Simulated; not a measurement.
## V_Ga in Ga2O3 (R-3c), charge −3

One charge state (−3) of a vacancy in Ga2O3 (R-3c), run in a cell of 80 host atoms with 1 Ga taken out.

Calculated with an electronic-structure code; plane-wave PAW DFT, PBEsol; relaxation and single points of a defect supercell at fixed charge in a uniform background.

## 1. Starting point

The cell holds 79 atoms: 31 Ga and 48 O. Cell: a = 10.665 Å, b = 10.665 Å, c = 10.665 Å, α = 55.9°, β = 55.9°, γ = 55.9°. It derives from Ga2O3 (space group R-3c). Nearest the centre at fractional (0.572, 0.572, 0.572): O57 at 1.93 Å, O35 at 1.93 Å, O66 at 1.93 Å, O68 at 2.08 Å, O39 at 2.08 Å, O60 at 2.08 Å, Ga73 at 2.84 Å, Ga11 at 2.95 Å. The cell carries charge −3.

As a file:

```xyz
79
Lattice="5.0010 2.8873 8.9658 -5.0010 2.8873 8.9658 0.0000 -5.7747 8.9658" Properties=species:S:1:pos:R:3 pbc="T T T"
Ga    0.0000    0.0000   11.5084
Ga    0.0000    0.0000    8.6647
Ga    0.0000    0.0000    1.9403
Ga    0.0000    0.0000    4.7840
O     0.7571    1.5760    5.6036
O     0.9863   -1.4437    5.6036
O    -1.7434   -0.1323    5.6036
O    -0.7571   -1.5760    7.8451
O     1.7434    0.1323    7.8451
O    -0.9863    1.4437    7.8451
Ga    0.0000   -2.8873   15.9913
Ga    0.0000   -2.8873   13.1476
Ga    0.0000   -2.8873    6.4232
Ga    0.0000   -2.8873    9.2670
O     0.7571   -1.3114   10.0866
O     0.9863   -4.3310   10.0866
O    -1.7434   -3.0197   10.0866
O    -0.7571   -4.4633   12.3280
O     1.7434   -2.7550   12.3280
O    -0.9863   -1.4437   12.3280
Ga   -2.5005    1.4437   15.9913
Ga   -2.5005    1.4437   13.1476
Ga   -2.5005    1.4437    6.4232
Ga   -2.5005    1.4437    9.2670
O    -1.7434    3.0197   10.0866
O    -1.5142    0.0000   10.0866
O    -4.2439    1.3114   10.0866
O    -3.2576   -0.1323   12.3280
O    -0.7571    1.5760   12.3280
O    -3.4868    2.8873   12.3280
Ga   -2.5005   -1.4437   20.4742
Ga   -2.5005   -1.4437   17.6305
Ga   -2.5005   -1.4437   10.9061
Ga   -2.5005   -1.4437   13.7499
O    -1.7434    0.1323   14.5695
O    -1.5142   -2.8873   14.5695
O    -4.2439   -1.5760   14.5695
O    -3.2576   -3.0197   16.8109
O    -0.7571   -1.3114   16.8109
O    -3.4868    0.0000   16.8109
Ga    2.5005    1.4437   15.9913
Ga    2.5005    1.4437   13.1476
Ga    2.5005    1.4437    6.4232
Ga    2.5005    1.4437    9.2670
O     3.2576    3.0197   10.0866
O     3.4868    0.0000   10.0866
O     0.7571    1.3114   10.0866
O     1.7434   -0.1323   12.3280
O     4.2439    1.5760   12.3280
O     1.5142    2.8873   12.3280
Ga    2.5005   -1.4437   20.4742
Ga    2.5005   -1.4437   17.6305
Ga    2.5005   -1.4437   10.9061
Ga    2.5005   -1.4437   13.7499
O     3.2576    0.1323   14.5695
O     3.4868   -2.8873   14.5695
O     0.7571   -1.5760   14.5695
O     1.7434   -3.0197   16.8109
O     4.2439   -1.3114   16.8109
O     1.5142    0.0000   16.8109
Ga    0.0000    2.8873   20.4742
Ga    0.0000    2.8873   17.6305
Ga    0.0000    2.8873   10.9061
Ga    0.0000    2.8873   13.7499
O     0.7571    4.4633   14.5695
O     0.9863    1.4437   14.5695
O    -1.7434    2.7550   14.5695
O    -0.7571    1.3114   16.8109
O     1.7434    3.0197   16.8109
O    -0.9863    4.3310   16.8109
Ga    0.0000    0.0000   24.9572
Ga    0.0000    0.0000   22.1134
Ga    0.0000    0.0000   18.2328
O     0.7571    1.5760   19.0524
O     0.9863   -1.4437   19.0524
O    -1.7434   -0.1323   19.0524
O    -0.7571   -1.5760   21.2938
O     1.7434    0.1323   21.2938
O    -0.9863    1.4437   21.2938
```

Screening for the image-charge correction: ε∞ = (4.48, 4.48, 4.34), ε0 = (13.08, 13.08, 18.82), from a response run on this crystal (DFPT, PBEsol) at that run's own cell.

The cell's shortest repeat is 10.0 Å.

## 2. Geometry, PBEsol

Random displacements of about 0.05 Å break the site symmetry at the start, so that the relaxation can reach a distorted minimum if there is one. Forces are taken at one point at (¼, ¼, ¼). The cell holds 3 electrons more than the neutral one, with a uniform background that keeps it neutral on the whole.

The input, qm3.relax/input.yaml:

```yaml
crystal:
  lattice:
    - [2.50051634, 1.4436738, 4.48291352]
    - [-2.50051634, 1.4436738, 4.48291352]
    - [0.0, -2.88734754, 4.48291354]
  atoms:
    - { symbol: Ga, position: [0.85572467, 0.85572467, 0.85572467] }
    - { symbol: Ga, position: [0.64427533, 0.64427533, 0.64427533] }
    - { symbol: Ga, position: [0.14427533, 0.14427533, 0.14427533] }
    - { symbol: Ga, position: [0.35572467, 0.35572467, 0.35572467] }
    - { symbol: O, position: [0.75, 0.4472156, 0.0527844] }
    - { symbol: O, position: [0.4472156, 0.0527844, 0.75] }
    - { symbol: O, position: [0.0527844, 0.75, 0.4472156] }
    - { symbol: O, position: [0.25, 0.5527844, 0.9472156] }
    - { symbol: O, position: [0.9472156, 0.25, 0.5527844] }
    - { symbol: O, position: [0.5527844, 0.9472156, 0.25] }
  supercell: [2, 2, 2]
  defects: [{ vacancy: 72 }]
total_charge: -3
basis:
  ecutwfc: 420
  xc_grid: 2
hamiltonian:
  xc: pbesol
  pseudopotentials: { kind: paw, paw: { folder: soft_1 }, xc_functional: pbe }
kpoints:
  mp_grid: { grid: [1, 1, 1], shift: [0.25, 0.25, 0.25] }
scf:
  occupations: { method: fixed }
  max_iter: 60
output:
  forces: true
  charged_corrections:
    epsilon: [4.48, 4.48, 4.34]
    static_epsilon: [13.08, 13.08, 18.82]
relax:
  f_tol: 0.02
  max_steps: 80
  random_displacement: { amplitude: 0.05, seed: 4983 }
checkpoint:
  write: "../qm3.relax.run"
  compress: false
  write_wavefunctions: true
  write_every: 100000
```

On the command line:

```
$ dft run input.yaml --threads 8 --pin off --max-ram 15073MiB --backend cpu --events-out ev --progress --plain --runs-dir out
```

Numbers of over 12 decimals in the logs are rounded to 6 here.

The program printed:

```text
[... repeated set-up lines and file paths are left out, and long positions are rounded to six places ...]
Engine: dft, aarch64-unknown-linux-gnu
Pseudopotentials: kind: paw
Pseudopotential: Ga, paw, valence charge 13, recommended cutoff 420 eV (normal), soft_1/Ga.paw
Pseudopotential: O, paw, valence charge 6, recommended cutoff 420 eV (normal), soft_1/O.paw
Functional definition: PBEsol
  exchange = pbesol_x
  correlation = pbesol_c
Crystal: 79 atoms, lattice volume = 776.784 Å³
Basis set: ecut = 420 eV, 15215 PW (Γ), exchange–correlation on 144×144×144 points (8 copies of the dense FFT grid, shifted against one another)
Bands: 426, of which v1, the nominal top of the filled ones, is band 347 counted from 1 (346 counted from 0)
Symmetry: 1 space group operations
k-points: 1
Non-local potential: Ga, projectors of the file, l = 0: 2, l = 1: 2, l = 2: 3, l = 3: 1
Non-local potential: O, projectors of the file, l = 0: 2, l = 1: 2, l = 2: 1
PAW form: soft (Blöchl's): semilocal exchange-correlation on the pseudo side does not see the compensation charge
PAW frozen core: Ga, regenerated for the run's functional, and the local potential with it (the file was generated under x = pbe(κ = 0.804, μ = 0.219515), c = pbe(β = 0.066725))
PAW frozen core: O, regenerated for the run's functional, and the local potential with it (the file was generated under x = pbe(κ = 0.804, μ = 0.219515), c = pbe(β = 0.066725))
PAW one-centre angular grid: Ga, 590 points (default); XC on 64 Gauss nodes
PAW one-centre angular grid: O, 110 points (default); XC on 64 Gauss nodes
Initial density: superposition of atomic densities (chi_scale 0.1, normalization cell, long waves kept (reshape's long-wave potential 0.44 eV rms))
Initial wavefunctions: pseudopotential atomic-orbital guess
Functional: x = pbesol(κ = 0.804, μ = 0.123457), c = pbesol(β = 0.046)
SCF iter   1: F=—  HF=-142958.872848 eV  |F-HF|=—  |Δ(HF+E_count)|=         —  Δρ=1.04e-1  dr2=3.45e1  ethr=3.10e-3  ⟨swp⟩=4.0  Hψ=1145  notcnv=0  defer=74
preconditioner: auto → Resta (q_TF=auto, 2.678 Å⁻¹)  ε∞=4.5  [insulator: Δε(μ)=1.635 eV  Ē_g=18.642 eV  n_scr=264 (ndim 8)  ℏωp=35.1 eV  f_vac=0.003  ε∞_Penn≈4.5]
SCF iter   2: F=—  HF=-142952.437634 eV  |F-HF|=—  |Δ(HF+E_count)|=    6.44e0  Δρ=4.98e-2  dr2=8.20e0  ethr=3.10e-3  ⟨swp⟩=2.0  Hψ=765  notcnv=0  defer=76
SCF iter   3: F=—  HF=-142950.045075 eV  |F-HF|=—  |Δ(HF+E_count)|=    2.39e0  Δρ=1.29e-2  dr2=8.70e-1  ethr=1.18e-3  ⟨swp⟩=2.0  Hψ=559  notcnv=0  defer=77
SCF iter   4: F=—  HF=-142949.486414 eV  |F-HF|=—  |Δ(HF+E_count)|=   5.59e-1  Δρ=3.75e-3  dr2=9.81e-2  ethr=1.25e-4  ⟨swp⟩=2.0  Hψ=772  notcnv=0  defer=77
SCF iter   5: F=—  HF=-142949.544244 eV  |F-HF|=—  |Δ(HF+E_count)|=   5.78e-2  Δρ=2.48e-3  dr2=3.59e-2  ethr=1.41e-5  ⟨swp⟩=3.0  Hψ=699  notcnv=0  defer=77
SCF iter   6: F=—  HF=-142949.554805 eV  |F-HF|=—  |Δ(HF+E_count)|=   1.06e-2  Δρ=1.57e-3  dr2=1.75e-2  ethr=5.18e-6  ⟨swp⟩=3.0  Hψ=960  notcnv=0  defer=77
SCF iter   7: F=—  HF=-142949.551821 eV  |F-HF|=—  |Δ(HF+E_count)|=   2.98e-3  Δρ=2.95e-4  dr2=6.39e-4  ethr=2.52e-6  ⟨swp⟩=3.0  Hψ=766  notcnv=0  defer=77
SCF iter   8: F=—  HF=-142949.551664 eV  |F-HF|=—  |Δ(HF+E_count)|=   1.57e-4  Δρ=1.17e-4  dr2=9.64e-5  ethr=9.20e-8  ⟨swp⟩=3.0  Hψ=671  notcnv=0  defer=73
SCF iter   9: F=—  HF=-142949.551682 eV  |F-HF|=—  |Δ(HF+E_count)|=   1.82e-5  Δρ=8.43e-5  dr2=4.82e-5  ethr=1.39e-8  ⟨swp⟩=3.0  Hψ=664  notcnv=0  defer=73
SCF iter  10: F=-142949.551677 eV  HF=-142949.551677 eV  |F-HF|=3.90e-7  |Δ(HF+E_count)|=   4.72e-6  Δρ=1.95e-5  dr2=2.82e-6  ethr=1.44e-9  ⟨swp⟩=3.0  Hψ=1504  notcnv=0
SCF 1 converged in 10 iterations: F = -142949.551677 eV  dr2 = 2.82e-6
  greatest PAW one-centre occupation: 0.998 electrons in one spin orbital (limit 2), on the Ga atom at site 32 (counted from 0), in its partial waves of l = 2
relax step   1: F+E_penalty+E_count = -142949.55167747 eV  Δ(F+E_penalty+E_count) = +0.000e0 eV  max|allowed force component| = 3.964e0 eV/Å  Δτ_max = 0.0000 Å  (10 SCF iters, dr2 threshold 1.00e-5 eV, accepted)
[... the SCF cycles and remarks between the steps are left out from here to the last step ...]
relax step   2: F+E_penalty+E_count = -142952.96565087 eV  Δ(F+E_penalty+E_count) = -3.414e0 eV  max|allowed force component| = 2.412e0 eV/Å  Δτ_max = 0.1259 Å  (7 SCF iters, dr2 threshold 1.00e-4 eV, accepted)
relax step   3: F+E_penalty+E_count = -142954.22162624 eV  Δ(F+E_penalty+E_count) = -1.256e0 eV  max|allowed force component| = 5.753e-1 eV/Å  Δτ_max = 0.2000 Å  (7 SCF iters, dr2 threshold 1.00e-4 eV, accepted)
relax step   4: F+E_penalty+E_count = -142954.30034112 eV  Δ(F+E_penalty+E_count) = -7.871e-2 eV  max|allowed force component| = 1.482e-1 eV/Å  Δτ_max = 0.0798 Å  (6 SCF iters, dr2 threshold 2.07e-5 eV, accepted)
relax step   5: F+E_penalty+E_count = -142954.31615075 eV  Δ(F+E_penalty+E_count) = -1.581e-2 eV  max|allowed force component| = 7.004e-3 eV/Å  Δτ_max = 0.0233 Å  (6 SCF iters, dr2 threshold 1.37e-6 eV, accepted)
iter 1 solved again at ethr=1.26e-10 eV; its pass at ethr=3.10e-3 eV (dr2=8.75e-7 eV) is discarded
SCF iter   1: F=—  HF=-142954.316127 eV  |F-HF|=—  |Δ(HF+E_count)|=         —  Δρ=1.05e-5  dr2=8.74e-7  ethr=1.26e-10  ⟨swp⟩=1.0  Hψ=1070  notcnv=0  defer=74
SCF iter   2: F=—  HF=-142954.316151 eV  |F-HF|=—  |Δ(HF+E_count)|=   2.40e-5  Δρ=6.05e-6  dr2=3.64e-7  ethr=1.26e-10  ⟨swp⟩=2.0  Hψ=536  notcnv=0  defer=74
SCF iter   3: F=—  HF=-142954.316151 eV  |F-HF|=—  |Δ(HF+E_count)|=   1.27e-7  Δρ=4.29e-6  dr2=1.36e-7  ethr=5.24e-11  ⟨swp⟩=2.0  Hψ=654  notcnv=0  defer=74
SCF iter   4: F=-142954.316151 eV  HF=-142954.316151 eV  |F-HF|=3.20e-9  |Δ(HF+E_count)|=   1.43e-8  Δρ=7.75e-7  dr2=5.91e-9  ethr=1.44e-11  ⟨swp⟩=4.0  Hψ=1354  notcnv=0
SCF 6 converged in 4 iterations: F = -142954.316151 eV  dr2 = 5.91e-9
relax step   6: F+E_penalty+E_count = -142954.31615102 eV  Δ(F+E_penalty+E_count) = -2.640e-7 eV  max|allowed force component| = 6.540e-3 eV/Å  Δτ_max = 0.0000 Å  (4 SCF iters, accepted)
NSCF: frozen V_eff on 1 k-points
the band table was solved once a step of the walk had ended and its energy, with any forces and stress, was formed, with the checks that follow a solve (1611 applications of the Hamiltonian). They found nothing against the state; [...]
SCF converged after 4 iterations
Free energy (F): -142954.316151 eV
Harris-Foulkes:  -142954.316151 eV  (|F-HF|=3.20e-9)
Internal energy: -142954.316151 eV  (E = F + TS)
E sigma→0 (E₀):  -142954.316151 eV
Fermi energy:    9.139312 eV
--- Per-component energies (eV) ---
  E_band       = -266.994459
  E_kinetic    = 11637.275611
  E_local      = -51917.218799  (includes V_loc(G=0)·N_el)
  E_nonlocal   = -118.384210
  E_hartree    = 30741.980420
  E_xc         = -5335.845002
  E_vxc        = -6098.232756  (∫ρ·V_xc dr)
  E_paw        = -68373.535692  (= ΣΔE_a)
  E_vpaw       = -15254.422858  (= ΣTr[D̂ρ^β])
  E_aug_tail   = 0.031653  (compensation charges beyond the density's cutoff)
  E_ewald      = -59617.066305
  E_core_change = 28.446172  (= ΣΔE_core)
  E_smearing   = -0.000000  (= −TS)
  E_closure    = 0.000000  (closes the sum)
  E_deformation_potential = -54.444803  (in the stress; not in F)
  Σ components = -142954.316151   (vs F -142954.316151, Δ=0.00e0)
--- Forces (eV/Å), atoms counted from 1 ---
  atom   1  Ga     0.00073091     0.00040139     0.00162158
  atom   2  Ga     0.00037418    -0.00042974    -0.00117520
  [... 8 atoms left out ...]
  atom  11  Ga    -0.00525381     0.00478564    -0.00404176
  [... 9 atoms left out ...]
  atom  21  Ga     0.00639074     0.00143942    -0.00603182
  [... 13 atoms left out ...]
  atom  35  O      0.00015772    -0.00012877     0.00441594
  [... 3 atoms left out ...]
  atom  39  O      0.00616780     0.00029356     0.00320916
  [... 1 atom left out ...]
  atom  41  Ga    -0.00276734    -0.00654019    -0.00519232
  [... 15 atoms left out ...]
  atom  57  O      0.00180798     0.00009760     0.00465819
  [... 2 atoms left out ...]
  atom  60  O     -0.00233225     0.00514620     0.00366158
  [... 5 atoms left out ...]
  atom  66  O     -0.00095859     0.00073526     0.00393007
  [... 1 atom left out ...]
  atom  68  O     -0.00191411    -0.00506739     0.00374991
  [... 4 atoms left out ...]
  atom  73  Ga     0.00149375    -0.00085325    -0.00247534
  [... 6 atoms left out ...]
  max |Σ_I F_I| component: 1.07e-4 eV/Å
--- Charged-cell corrections in eV (Makov–Payne, q = -3.000 e, ε = [13.080, 13.080, 18.820]) ---
  F (periodic)     = -142954.316151  (uncorrected; the corrections below are reported, never added to it)
  E_corr1          = +1.377445  (monopole, q²α_M/2ε̄L, of the cell on which ε is isotropic)
  F Makov-Payne    = -142952.938706  (F + E_corr1; no measured alignment; for a localised charge, not one spread in a band: unchecked)
  no potential alignment in this run, which stands beside a crystal: run the host's input off dft write-host-input, and read the two finished runs by dft place-levels (neither reads a slab, a wire or a sheet, whose cell leaves a vacuum)
--- Band table (eV) ---
  k-point 0: bands = ["-10.2547", "-9.7782", "-9.4745", "-9.4721", [... 418 left out ...] "20.3576", "20.4634", "20.4715", "20.5173"]
--- Relaxed structure (6 steps of the walk, 6 accepted, 0 SCFs on fresh bases) ---
  F+E_penalty+E_count = -142954.31615102 eV   max|allowed force component| = 6.540e-3 eV/Å
  atoms:
    - { symbol: Ga, position: [0.428268, 0.428644, 0.428307] }
    - { symbol: Ga, position: [0.319922, 0.320287, 0.319932] }
    [... 8 atoms left out ...]
    - { symbol: Ga, position: [0.437021, 0.436489, 0.905136] }
    [... 9 atoms left out ...]
    - { symbol: Ga, position: [0.436129, 0.905493, 0.437034] }
    [... 13 atoms left out ...]
    - { symbol: O, position: [0.364144, 0.734847, 0.518037] }
    [... 3 atoms left out ...]
    - { symbol: O, position: [0.466716, 0.633218, 0.787290] }
    [... 1 atom left out ...]
    - { symbol: Ga, position: [0.905130, 0.437362, 0.436156] }
    [... 15 atoms left out ...]
    - { symbol: O, position: [0.518001, 0.364521, 0.734494] }
    [... 2 atoms left out ...]
    - { symbol: O, position: [0.787248, 0.467091, 0.632874] }
    [... 5 atoms left out ...]
    - { symbol: O, position: [0.734485, 0.518362, 0.364178] }
    [... 1 atom left out ...]
    - { symbol: O, position: [0.632847, 0.787632, 0.466742] }
    [... 4 atoms left out ...]
    - { symbol: Ga, position: [0.669200, 0.669582, 0.669226] }
    [... 6 atoms left out ...]
```

Elapsed: 70 s, on 8 threads of Arm Neoverse V1, shared host; peak memory 2.3 GiB; 8.8 min of CPU time.

Step by step:

```
step  energy less that of the first step (eV)  largest force component (eV/Å)
   1                                   0.0000                          3.9638
   2                                  -3.4140                          2.4116
   3                                  -4.6699                          0.5753
   4                                  -4.7487                          0.1482
   5                                  -4.7645                          0.0070
   6                                  -4.7645                          0.0065
```

The atoms that moved most (Å, from the sites as typed, ahead of the random displacement, the mean shift of all atoms taken out):

```
atom      dx      dy      dz  length
Ga73   0.000   0.000  -0.229   0.229
Ga11   0.004   0.182  -0.044   0.187
Ga41  -0.159  -0.087  -0.044   0.187
Ga21   0.155  -0.095  -0.044   0.187
 O39  -0.074  -0.060   0.110   0.145
 O68  -0.015   0.094   0.110   0.145
 O60   0.089  -0.034   0.110   0.145
 O66   0.096   0.070  -0.071   0.139
```

The largest force component ends at 0.0065 eV/Å, within the tolerance of 0.02 eV/Å. The energy fell by 4.76 eV, counted from the randomly displaced start.

Neighbours of the ideal centre at the end:

```
atom  distance (Å)
 O57         2.062
 O66         2.063
 O35         2.065
 O60         2.216
 O39         2.217
 O68         2.218
Ga73         2.614
Ga41         2.762
Ga11         2.762
Ga21         2.765
```

(Continued in part 2 of 2.)

[Logs are printed without paths, hosts, clocks, repeated set-up lines and the standing remarks that a program may print on its own settings, such as how far it seeks lower states.]

[Hosts, paths, dates, database ids (printed as entryN), source tags and the programs' standing remarks are cut or masked in the printed files.]

[A defect's name tells the site on which it was built; relaxed atoms can leave that site.]

[For some hosts the program warned that the k-mesh of the response run may be too coarse for force constants and the static dielectric constant; such warnings are not shown here.]
